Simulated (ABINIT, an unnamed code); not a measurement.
# InAs: vibrational entropy S against temperature, fitted and tested on a withheld row

The database entry behind the starting cell differs from later determinations by our own check (about 0.4 % short), so it need not match the best structure at ambient conditions.

System: InAs, 1 In and 1 As in the cell, space group F-43m. Cell as run: a = 4.186, b = 4.186, c = 4.186 Å, angles 60.0, 60.0, 60.0°, 2 atoms.

Method: DFT LDA, scalar-relativistic, plane waves, HGH norm-conserving pseudopotentials (ABINIT 10.8.3). Settings shared by all rows: cutoff 20 Ha, 10×10×10 k-mesh, nonlocal form spherical harmonics, Gaussian occupations, smearing width 0.01 Ha, 2×2×2 q-mesh, DOS mesh 13×13×13. On other potentials, and in a cell that was not relaxed for them, the second run differs strongly on some modes. ABINIT HGH and the unnamed code, PseudoDojo differ by 13.7 cm⁻¹ in the root mean square and by 20.0 cm⁻¹ at most, 9.1 % of the highest mode compared (acoustic modes at Γ left out; ABINIT's values are those before the sum rule); the two use different potentials, and the cell was not relaxed for the second set. These are harmonic frequencies at zero temperature: anharmonic shifts and linewidths and thermal expansion are left out.

Harmonic thermodynamic functions per atom, summed over the density of states scaled to three modes an atom; melting is ignored.

Results; the value marked ? is withheld:

```
temperature (K)  vibrational entropy S (J/mol-atom/K)
              0                                  0.00
             50                                  5.90
            100                                 14.68
            200                                 28.44
            300                                 37.79
            400                                 44.69
            500                                     ?
            600                                 54.60
            700                                 58.40
            800                                 61.70
            900                                 64.62
           1000                                 67.23
```

**Question.** Fit the rows given and predict the vibrational entropy S at temperature = 500 K.

**Law.** At high temperature the harmonic entropy is S = 3R [ln(T/θ₀) + 1] + b/T², with kθ₀ the geometric mean of ħω, so S − 3R ln T is a straight line in 1/T² (3R = 24.943 J/(mol K), T in K). Only rows from 300 K up are used. In symbols, S − 3R ln T = c0 + c1 (10⁴/T²), with vibrational entropy S in J/mol-atom/K.

**Fit.** Least squares on 7 rows: the means are 0.0371096 for 10⁴/T² and -104.91 for S − 3R ln T; the sums about the means are Sxx = 0.00829651 and Sxy = 0.0483817. So c1 = Sxy/Sxx = 5.8316 and c0 = -104.91 − c1 × 0.0371096 = -105.127.

```csv
temperature (K),10⁴/T²,S − 3R ln T,computed,fit,computed − fit
300,0.11111,-104.4817,37.79,37.793,-0.003
400,0.0625,-104.7575,44.69,44.685,0.005
600,0.027778,-104.9612,54.60,54.596,0.004
700,0.020408,-105.0062,58.40,58.398,0.002
800,0.015625,-105.0369,61.70,61.701,-0.001
900,0.012346,-105.0549,64.62,64.620,0.000
1000,0.01,-105.0729,67.23,67.234,-0.004
```

The intercept is 3R (1 − ln θ₀), so θ₀ = exp(1 − c0/3R) = 184 K, or 128 cm⁻¹.

**Prediction.** At temperature = 500 K, 10⁴/T² = 0.04, the fit gives S − 3R ln T = -104.8937, so the law predicts 50.120 J/mol-atom/K. The computed value is 50.12 J/mol-atom/K, within one unit of its last digit of the prediction. The row lies between fitted rows, so this is an interpolation.

Wall times in the study that this comes from, which may hold more runs than are used here (ABINIT, LDA, InAs, 2 atoms, k-mesh 10×10×10, cutoff 20 Ha), on shared hosts:

| run | q-mesh | hardware | wall time |
| --- | --- | --- | --- |
| single point | – | 4 MPI ranks of Arm Neoverse V1 | 4.7 s |
| phonons by linear response | 2×2×2 | 4 MPI ranks of Arm Neoverse V1 | 6.3 min |
| phonon density of states | 2×2×2 | 1 thread of Arm Neoverse V1 | 0.6 s |

Each time is that of one step. Some steps read the files of earlier runs, which need not all be listed here.

[Host names and launcher messages were left out of these logs when they were recorded.]

[Logs are printed without paths, hosts, clocks, repeated set-up lines and the standing remarks that a program may print on its own settings, such as how far it seeks lower states.]

[Hosts, paths, dates, database ids (printed as entryN), source tags and the programs' standing remarks are cut or masked in the printed files.]
